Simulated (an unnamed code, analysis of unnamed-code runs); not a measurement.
**The vacancy V_Cl in SrCl2 (Fm-3m) at charge +1**

How does the lattice of SrCl2 (Fm-3m) respond to V_Cl at charge +1, and which states lie at the filling edge? The model is a cell of 48 host atoms with 1 Cl taken out.

Method: plane-wave PAW DFT, r2SCAN; relaxation and single points of a defect supercell at fixed charge in a uniform background, in the unnamed code.

**1. Starting point**

The cell holds 47 atoms: 16 Sr and 31 Cl. Cell: a = 12.115 Å, b = 12.115 Å, c = 12.115 Å, α = 109.5°, β = 109.5°, γ = 109.5°. It derives from SrCl2 (space group Fm-3m). Nearest the centre at fractional (0.500, 0.500, 0.250): Sr11 at 3.03 Å, Sr16 at 3.03 Å, Sr10 at 3.03 Å, Sr7 at 3.03 Å, Cl47 at 3.50 Å, Cl43 at 3.50 Å, Cl46 at 3.50 Å, Cl37 at 3.50 Å. The cell carries charge +1.

The host's dielectric constants go in as inputs: 3.02 for the electrons alone, 7.80 with the ions, from a response run on this crystal (DFPT, PBEsol) at that run's own cell.

The cell's shortest repeat is 12.1 Å.

**2. Relaxation, r2SCAN**

Each atom starts 0.05 Å or so off its site in a random direction: a symmetric start keeps its symmetry, and would miss off-centre moves and Jahn–Teller distortions. Forces are taken at the zone centre alone. The cell holds 1 electron fewer than the neutral one, with a uniform background that keeps it neutral on the whole.

qp1.relax_smeared/input.yaml

```yaml
crystal:
  lattice:
    - [-6.99445456, 6.99445456, 6.99445456]
    - [6.99445456, -6.99445456, 6.99445456]
    - [6.99445456, 6.99445456, -6.99445456]
  atoms:
    - { symbol: Sr, position: [0.0, 0.0, 0.0] }
    - { symbol: Sr, position: [0.0, 0.25, 0.75] }
    - { symbol: Sr, position: [0.0, 0.5, 0.5] }
    - { symbol: Sr, position: [0.0, 0.75, 0.25] }
    - { symbol: Sr, position: [0.25, 0.0, 0.75] }
    - { symbol: Sr, position: [0.25, 0.25, 0.5] }
    - { symbol: Sr, position: [0.25, 0.5, 0.25] }
    - { symbol: Sr, position: [0.25, 0.75, 0.0] }
    - { symbol: Sr, position: [0.5, 0.0, 0.5] }
    - { symbol: Sr, position: [0.5, 0.25, 0.25] }
    - { symbol: Sr, position: [0.5, 0.5, 0.0] }
    - { symbol: Sr, position: [0.5, 0.75, 0.75] }
    - { symbol: Sr, position: [0.75, 0.0, 0.25] }
    - { symbol: Sr, position: [0.75, 0.25, 0.0] }
    - { symbol: Sr, position: [0.75, 0.5, 0.75] }
    - { symbol: Sr, position: [0.75, 0.75, 0.5] }
    - { symbol: Cl, position: [0.0, 0.0, 0.25] }
    - { symbol: Cl, position: [0.0, 0.25, 0.0] }
    - { symbol: Cl, position: [0.0, 0.5, 0.75] }
    - { symbol: Cl, position: [0.0, 0.75, 0.5] }
    - { symbol: Cl, position: [0.25, 0.0, 0.0] }
    - { symbol: Cl, position: [0.25, 0.25, 0.75] }
    - { symbol: Cl, position: [0.25, 0.5, 0.5] }
    - { symbol: Cl, position: [0.25, 0.75, 0.25] }
    - { symbol: Cl, position: [0.5, 0.0, 0.75] }
    - { symbol: Cl, position: [0.5, 0.25, 0.5] }
    - { symbol: Cl, position: [0.5, 0.5, 0.25] }
    - { symbol: Cl, position: [0.5, 0.75, 0.0] }
    - { symbol: Cl, position: [0.75, 0.0, 0.5] }
    - { symbol: Cl, position: [0.75, 0.25, 0.25] }
    - { symbol: Cl, position: [0.75, 0.5, 0.0] }
    - { symbol: Cl, position: [0.75, 0.75, 0.75] }
    - { symbol: Cl, position: [0.0, 0.0, 0.75] }
    - { symbol: Cl, position: [0.0, 0.25, 0.5] }
    - { symbol: Cl, position: [0.0, 0.5, 0.25] }
    - { symbol: Cl, position: [0.0, 0.75, 0.0] }
    - { symbol: Cl, position: [0.25, 0.0, 0.5] }
    - { symbol: Cl, position: [0.25, 0.25, 0.25] }
    - { symbol: Cl, position: [0.25, 0.5, 0.0] }
    - { symbol: Cl, position: [0.25, 0.75, 0.75] }
    - { symbol: Cl, position: [0.5, 0.0, 0.25] }
    - { symbol: Cl, position: [0.5, 0.25, 0.0] }
    - { symbol: Cl, position: [0.5, 0.5, 0.75] }
    - { symbol: Cl, position: [0.5, 0.75, 0.5] }
    - { symbol: Cl, position: [0.75, 0.0, 0.0] }
    - { symbol: Cl, position: [0.75, 0.25, 0.75] }
    - { symbol: Cl, position: [0.75, 0.5, 0.5] }
    - { symbol: Cl, position: [0.75, 0.75, 0.25] }
  supercell: [1, 1, 1]
  defects: [{ vacancy: 26 }]
total_charge: 1
basis:
  ecutwfc: 500
  xc_grid: 2
hamiltonian:
  xc: r2scan
kpoints:
  mp_grid: { grid: [1, 1, 1] }
scf:
  occupations: { method: fermi_dirac, width: 0.01 }
  max_iter: 60
output:
  forces: true
  charged_corrections: { epsilon: 3.02, static_epsilon: 7.8 }
relax:
  f_tol: 0.01
  max_steps: 80
  random_displacement: { amplitude: 0.05, seed: 7 }
checkpoint:
  write: "../qp1.relax_smeared.run"
  compress: false
  write_wavefunctions: true
  write_every: 100000
```

On the command line:

```console
$ dft run input.yaml --threads 4 --pin off --max-ram 7536MiB --backend cpu --events-out ev --progress --plain --runs-dir out
```

Numbers of over 12 decimals in the logs are rounded to 6 here.

The program printed:

```text
[... repeated set-up lines and file paths are left out, and long positions are rounded to six places ...]
Engine: dft, x86_64-unknown-linux-gnu
Pseudopotentials: kind: paw
Pseudopotential: Sr, paw, valence charge 10, recommended cutoff 500 eV (meta_gga), Sr.paw
Pseudopotential: Cl, paw, valence charge 7, recommended cutoff 500 eV (meta_gga), Cl.paw
Functional definition: r2SCAN
  parameter k0 = 0.174
  parameter k1 = 0.065
  parameter a1 = 4.9479
  exchange = r2scan_x(k0 = k0, k1 = k1, a1 = a1)
  correlation = r2scan_c
Crystal: 47 atoms, lattice volume = 1368.742 Å³
Basis set: ecut = 500 eV, 34881 PW (Γ), exchange–correlation on 180×180×180 points (8 copies of the dense FFT grid, shifted against one another)
Bands: 235, of which v1, the nominal top of the filled ones, is band 188 counted from 1 (187 counted from 0)
Symmetry: 1 space group operations
k-points: 1
Non-local potential: Sr, projectors of the file, l = 0: 3, l = 1: 2, l = 2: 2
Non-local potential: Cl, projectors of the file, l = 0: 2, l = 1: 2, l = 2: 2
PAW form: soft (Blöchl's): semilocal exchange-correlation on the pseudo side does not see the compensation charge
PAW frozen core: Sr, regenerated for the run's functional (the file was generated under x = pbe(κ = 0.804, μ = 0.219515), c = pbe(β = 0.066725))
PAW frozen core: Cl, regenerated for the run's functional (the file was generated under x = pbe(κ = 0.804, μ = 0.219515), c = pbe(β = 0.066725))
PAW one-centre angular grid: Sr, 302 points (default); XC on 160 Gauss nodes
PAW one-centre angular grid: Cl, 302 points (default); XC on 160 Gauss nodes
Initial density: superposition of atomic densities (neutral atoms scaled as one to the charged cell's electrons: chi_scale 0, normalization atom), corrected by the library's trained network
Initial wavefunctions: pseudopotential atomic-orbital guess
Functional: x = r2scan, c = r2scan; τ floored in thin density (d = 2e-4 eV/Å³)
SCF iter   1: F=—  HF=-90608.621965 eV  |F-HF|=—  |Δ(HF+E_count)|=         —  Δρ=4.18e-3  dr2=4.25e-1  dr2_τ=1.43e-1  ethr=1.77e-3  ⟨swp⟩=14.0  Hψ=1492  notcnv=0  defer=2
preconditioner: auto → Resta (q_TF=auto, 2.200 Å⁻¹)  ε∞=2.6  [insulator: Δε(μ)=4.316 eV  Ē_g=14.571 eV  σ=0.010 eV  W_gap=1.00  n_scr=224 (ndim 8)  ℏωp=18.6 eV  f_vac=0.090  D(μ)=0.00/eV (n_scr^D=0)  ε∞_Penn≈2.6]
SCF iter   2: F=—  HF=-90609.186630 eV  |F-HF|=—  |Δ(HF+E_count)|=   5.65e-1  Δρ=2.54e-3  dr2=1.48e-1  dr2_τ=2.38e-3  ethr=1.13e-4  ⟨swp⟩=4.0  Hψ=561  notcnv=0  defer=43
SCF iter   3: F=—  HF=-90609.206606 eV  |F-HF|=—  |Δ(HF+E_count)|=   2.00e-2  Δρ=4.14e-4  dr2=7.29e-3  dr2_τ=6.51e-4  ethr=3.93e-5  ⟨swp⟩=5.0  Hψ=378  notcnv=0  defer=43
SCF iter   4: F=—  HF=-90609.209787 eV  |F-HF|=—  |Δ(HF+E_count)|=   3.18e-3  Δρ=2.00e-4  dr2=8.11e-4  dr2_τ=2.40e-5  ethr=1.94e-6  ⟨swp⟩=3.0  Hψ=372  notcnv=0  defer=43
SCF iter   5: F=—  HF=-90609.208247 eV  |F-HF|=—  |Δ(HF+E_count)|=   1.54e-3  Δρ=3.89e-5  dr2=2.38e-5  dr2_τ=3.91e-6  ethr=2.16e-7  ⟨swp⟩=3.0  Hψ=431  notcnv=0  defer=43
SCF iter   6: F=-90609.208276 eV  HF=-90609.208274 eV  |F-HF|=2.49e-6  |Δ(HF+E_count)|=   2.68e-5  Δρ=1.02e-5  dr2=1.66e-6  dr2_τ=2.05e-7  ethr=6.65e-10  ⟨swp⟩=5.0  Hψ=972  notcnv=0
SCF 1 converged in 6 iterations: F = -90609.208276 eV  dr2 = 1.66e-6
  greatest PAW one-centre occupation: 0.988 electrons in one spin orbital (limit 2), on the Sr atom at site 14 (counted from 0), in its partial waves of l = 0
relax step   1: F+E_penalty+E_count = -90609.20827645 eV  Δ(F+E_penalty+E_count) = +0.000e0 eV  max|allowed force component| = 8.281e-1 eV/Å  Δτ_max = 0.0000 Å  (6 SCF iters, dr2 threshold 2.50e-6 eV, accepted)
[... the SCF cycles and remarks between the steps are left out from here to the last step ...]
relax step   2: F+E_penalty+E_count = -90610.15007679 eV  Δ(F+E_penalty+E_count) = -9.418e-1 eV  max|allowed force component| = 3.459e-1 eV/Å  Δτ_max = 0.1949 Å  (7 SCF iters, dr2 threshold 4.29e-5 eV, accepted)
relax step   3: F+E_penalty+E_count = -90610.48086151 eV  Δ(F+E_penalty+E_count) = -3.308e-1 eV  max|allowed force component| = 6.173e-2 eV/Å  Δτ_max = 0.1869 Å  (7 SCF iters, dr2 threshold 7.48e-6 eV, accepted)
relax step   4: F+E_penalty+E_count = -90610.49107223 eV  Δ(F+E_penalty+E_count) = -1.021e-2 eV  max|allowed force component| = 4.696e-3 eV/Å  Δτ_max = 0.0402 Å  (6 SCF iters, dr2 threshold 2.38e-7 eV, accepted)
iter 1 solved again at ethr=1.18e-11 eV; its pass at ethr=3.10e-3 eV (dr2=4.44e-8 eV) is discarded
SCF iter   1: F=—  HF=-90610.491072 eV  |F-HF|=—  |Δ(HF+E_count)|=         —  Δρ=1.52e-6  dr2=4.44e-8  dr2_τ=3.94e-9  ethr=1.18e-11  ⟨swp⟩=1.0  Hψ=734  notcnv=0  defer=43
SCF iter   2: F=-90610.491072 eV  HF=-90610.491072 eV  |F-HF|=2.11e-8  |Δ(HF+E_count)|=   2.39e-8  Δρ=8.56e-7  dr2=1.66e-8  dr2_τ=3.53e-10  ethr=1.18e-11  ⟨swp⟩=3.0  Hψ=599  notcnv=0
SCF 5 converged in 2 iterations: F = -90610.491072 eV  dr2 = 1.66e-8
relax step   5: F+E_penalty+E_count = -90610.49107224 eV  Δ(F+E_penalty+E_count) = -6.548e-9 eV  max|allowed force component| = 4.716e-3 eV/Å  Δτ_max = 0.0000 Å  (2 SCF iters, accepted)
NSCF: frozen V_eff on 1 k-points
the band table was solved once a step of the walk had ended and its energy, with any forces and stress, was formed, with the checks that follow a solve (1178 applications of the Hamiltonian). They found nothing against the state; [...]
iter 1 solved again at ethr=4.44e-12 eV; its pass at ethr=3.10e-3 eV (dr2=1.67e-8 eV) is discarded
SCF iter   1: F=—  HF=-90610.491072 eV  |F-HF|=—  |Δ(HF+E_count)|=         —  Δρ=8.55e-7  dr2=1.66e-8  dr2_τ=3.52e-10  ethr=4.44e-12  ⟨swp⟩=2.0  Hψ=750  notcnv=0
SCF iter   2: F=-90610.491072 eV  HF=-90610.491072 eV  |F-HF|=1.06e-8  |Δ(HF+E_count)|=   1.22e-8  Δρ=5.34e-7  dr2=7.48e-9  dr2_τ=1.15e-10  ethr=4.41e-12  ⟨swp⟩=3.0  Hψ=533  notcnv=0
SCF 6 converged in 2 iterations: F = -90610.491072 eV  dr2 = 7.48e-9
NSCF: frozen V_eff on 1 k-points
the band table was solved once a step of the walk had ended and its energy, with any forces and stress, was formed, with the checks that follow a solve (868 applications of the Hamiltonian). They found nothing against the state; [...]
SCF converged after 2 iterations
Free energy (F): -90610.491072 eV
Harris-Foulkes:  -90610.491072 eV  (|F-HF|=1.06e-8)
Internal energy: -90610.491072 eV  (E = F + TS)
E sigma→0 (E₀):  -90610.491072 eV
Fermi energy:    5.318663 eV
--- Per-component energies (eV) ---
  E_band       = -2665.399227
  E_kinetic    = 8913.470738
  E_local      = -19183.383524  (includes V_loc(G=0)·N_el)
  E_nonlocal   = 4093.995530
  E_hartree    = 5348.212382
  E_xc         = -5857.854733
  E_vxc        = -7034.857922  (∫ρ·V_xc dr)
  E_paw        = -64113.765153  (= ΣΔE_a)
  E_vpaw       = -521.531147  (= ΣTr[D̂ρ^β])
  E_aug_tail   = 0.001113  (compensation charges beyond the density's cutoff)
  E_vtau       = 370.479621  (kinetic-family band-sum trace: ∫τ·v_τ [+ j·A + Jᵃ·Aᵃ] dr)
  E_ewald      = -19804.602231
  E_core_change = -6.565195  (= ΣΔE_core)
  E_smearing   = -0.000000  (= −TS)
  E_closure    = -0.000000  (closes the sum)
  E_deformation_potential = 11.276429  (in the stress; not in F)
  Σ components = -90610.491072   (vs F -90610.491072, Δ=0.00e0)
--- Forces (eV/Å), atoms counted from 1 ---
  atom   1  Sr    -0.00076138    -0.00027818    -0.00153177
  atom   2  Sr    -0.00056492    -0.00170271    -0.00018787
  [... 4 atoms left out ...]
  atom   7  Sr     0.00329249    -0.00344684    -0.00326481
  [... 2 atoms left out ...]
  atom  10  Sr    -0.00301825     0.00338626    -0.00323244
  atom  11  Sr    -0.00338118    -0.00350750     0.00376616
  [... 4 atoms left out ...]
  atom  16  Sr     0.00314108     0.00334629     0.00328772
  [... 20 atoms left out ...]
  atom  37  Cl     0.00022756    -0.00016637     0.00264822
  atom  38  Cl    -0.00027726     0.00341743    -0.00048458
  [... 2 atoms left out ...]
  atom  41  Cl     0.00420916    -0.00055306    -0.00041122
  [... 1 atom left out ...]
  atom  43  Cl    -0.00362905    -0.00002802     0.00004415
  [... 2 atoms left out ...]
  atom  46  Cl     0.00035776    -0.00287422     0.00004646
  atom  47  Cl    -0.00023795    -0.00023019    -0.00473222
  max |Σ_I F_I| component: 9.22e-4 eV/Å
--- Charged-cell corrections in eV (Makov–Payne, q = +1.000 e, ε = 7.800) ---
  F (periodic)     = -90610.491072  (uncorrected; the corrections below are reported, never added to it)
  E_corr1          = +0.240134  (monopole, q²α_M/2εL)
  F Makov-Payne    = -90610.250938  (F + E_corr1; no measured alignment; for a localised charge, not one spread in a band: unchecked)
  no potential alignment in this run, which stands beside a crystal: run the host's input off dft write-host-input, and read the two finished runs by dft place-levels (neither reads a slab, a wire or a sheet, whose cell leaves a vacuum)
--- Band table (eV) ---
  k-point 0: bands = ["-31.3374", "-31.3352", "-31.3351", "-31.3350", [... 227 left out ...] "10.5484", "10.5486", "10.5490", "10.5518"]
--- Relaxed structure (5 steps of the walk, 5 accepted, 0 SCFs on fresh bases) ---
  F+E_penalty+E_count = -90610.49107224 eV   max|allowed force component| = 4.716e-3 eV/Å
  atoms:
    - { symbol: Sr, position: [0.003885, 0.004697, 0.004916] }
    - { symbol: Sr, position: [0.003884, 0.255220, 0.754431] }
    [... 4 atoms left out ...]
    - { symbol: Sr, position: [0.226685, 0.499985, 0.249706] }
    [... 2 atoms left out ...]
    - { symbol: Sr, position: [0.499181, 0.227427, 0.249653] }
    - { symbol: Sr, position: [0.499210, 0.499983, -0.022747] }
    [... 4 atoms left out ...]
    - { symbol: Sr, position: [0.771662, 0.772472, 0.522170] }
    [... 20 atoms left out ...]
    - { symbol: Cl, position: [0.269952, 0.270716, 0.249687] }
    - { symbol: Cl, position: [0.269897, 0.500041, 0.020420] }
    [... 2 atoms left out ...]
    - { symbol: Cl, position: [0.499270, 0.270626, 0.020365] }
    [... 1 atom left out ...]
    - { symbol: Cl, position: [0.499177, 0.729296, 0.478999] }
    [... 2 atoms left out ...]
    - { symbol: Cl, position: [0.728448, 0.499945, 0.478908] }
    - { symbol: Cl, position: [0.728615, 0.729410, 0.249726] }
```

The job ended after 22 s (4 threads of AMD EPYC 9R45, shared host; peak memory 2 GiB).

The steps of the relaxation:

```csv
step,energy less that of the first step (eV),largest force component (eV/Å)
1,0.0000,0.8281
2,-0.9418,0.3459
3,-1.2726,0.0617
4,-1.2828,0.0047
5,-1.2828,0.0047
```

The atoms that moved most (Å, from the sites as typed, ahead of the random displacement, the mean shift of all atoms taken out):

```csv
atom,dx,dy,dz,length
Cl37,0.000,0.000,0.290,0.290
Cl46,-0.001,-0.290,0.000,0.290
Cl38,0.001,0.289,0.000,0.289
Cl43,-0.289,0.000,0.000,0.289
Cl41,0.288,0.001,0.000,0.288
Cl47,0.000,0.000,-0.288,0.288
Sr10,-0.158,0.157,-0.157,0.273
Sr7,0.158,-0.157,-0.157,0.273
```

The largest force component ends at 0.0047 eV/Å, within the tolerance of 0.01 eV/Å. The energy fell by 1.28 eV, counted from the randomly displaced start.

Neighbours of the ideal centre at the end:

```csv
atom,distance (Å)
Cl46,3.199
Cl41,3.205
Cl47,3.206
Cl37,3.211
Cl43,3.211
Cl38,3.216
Sr16,3.296
Sr10,3.297
Sr11,3.301
Sr7,3.310
```

(Part 1 of 2 ends here.)

[Logs are printed without paths, hosts, clocks, repeated set-up lines and the standing remarks that a program may print on its own settings, such as how far it seeks lower states.]

[Hosts, paths, dates, database ids (printed as entryN), source tags and the programs' standing remarks are cut or masked in the printed files.]

[A defect's name tells the site on which it was built; relaxed atoms can leave that site.]

[For some hosts the program warned that the k-mesh of the response run may be too coarse for force constants and the static dielectric constant; such warnings are not shown here.]
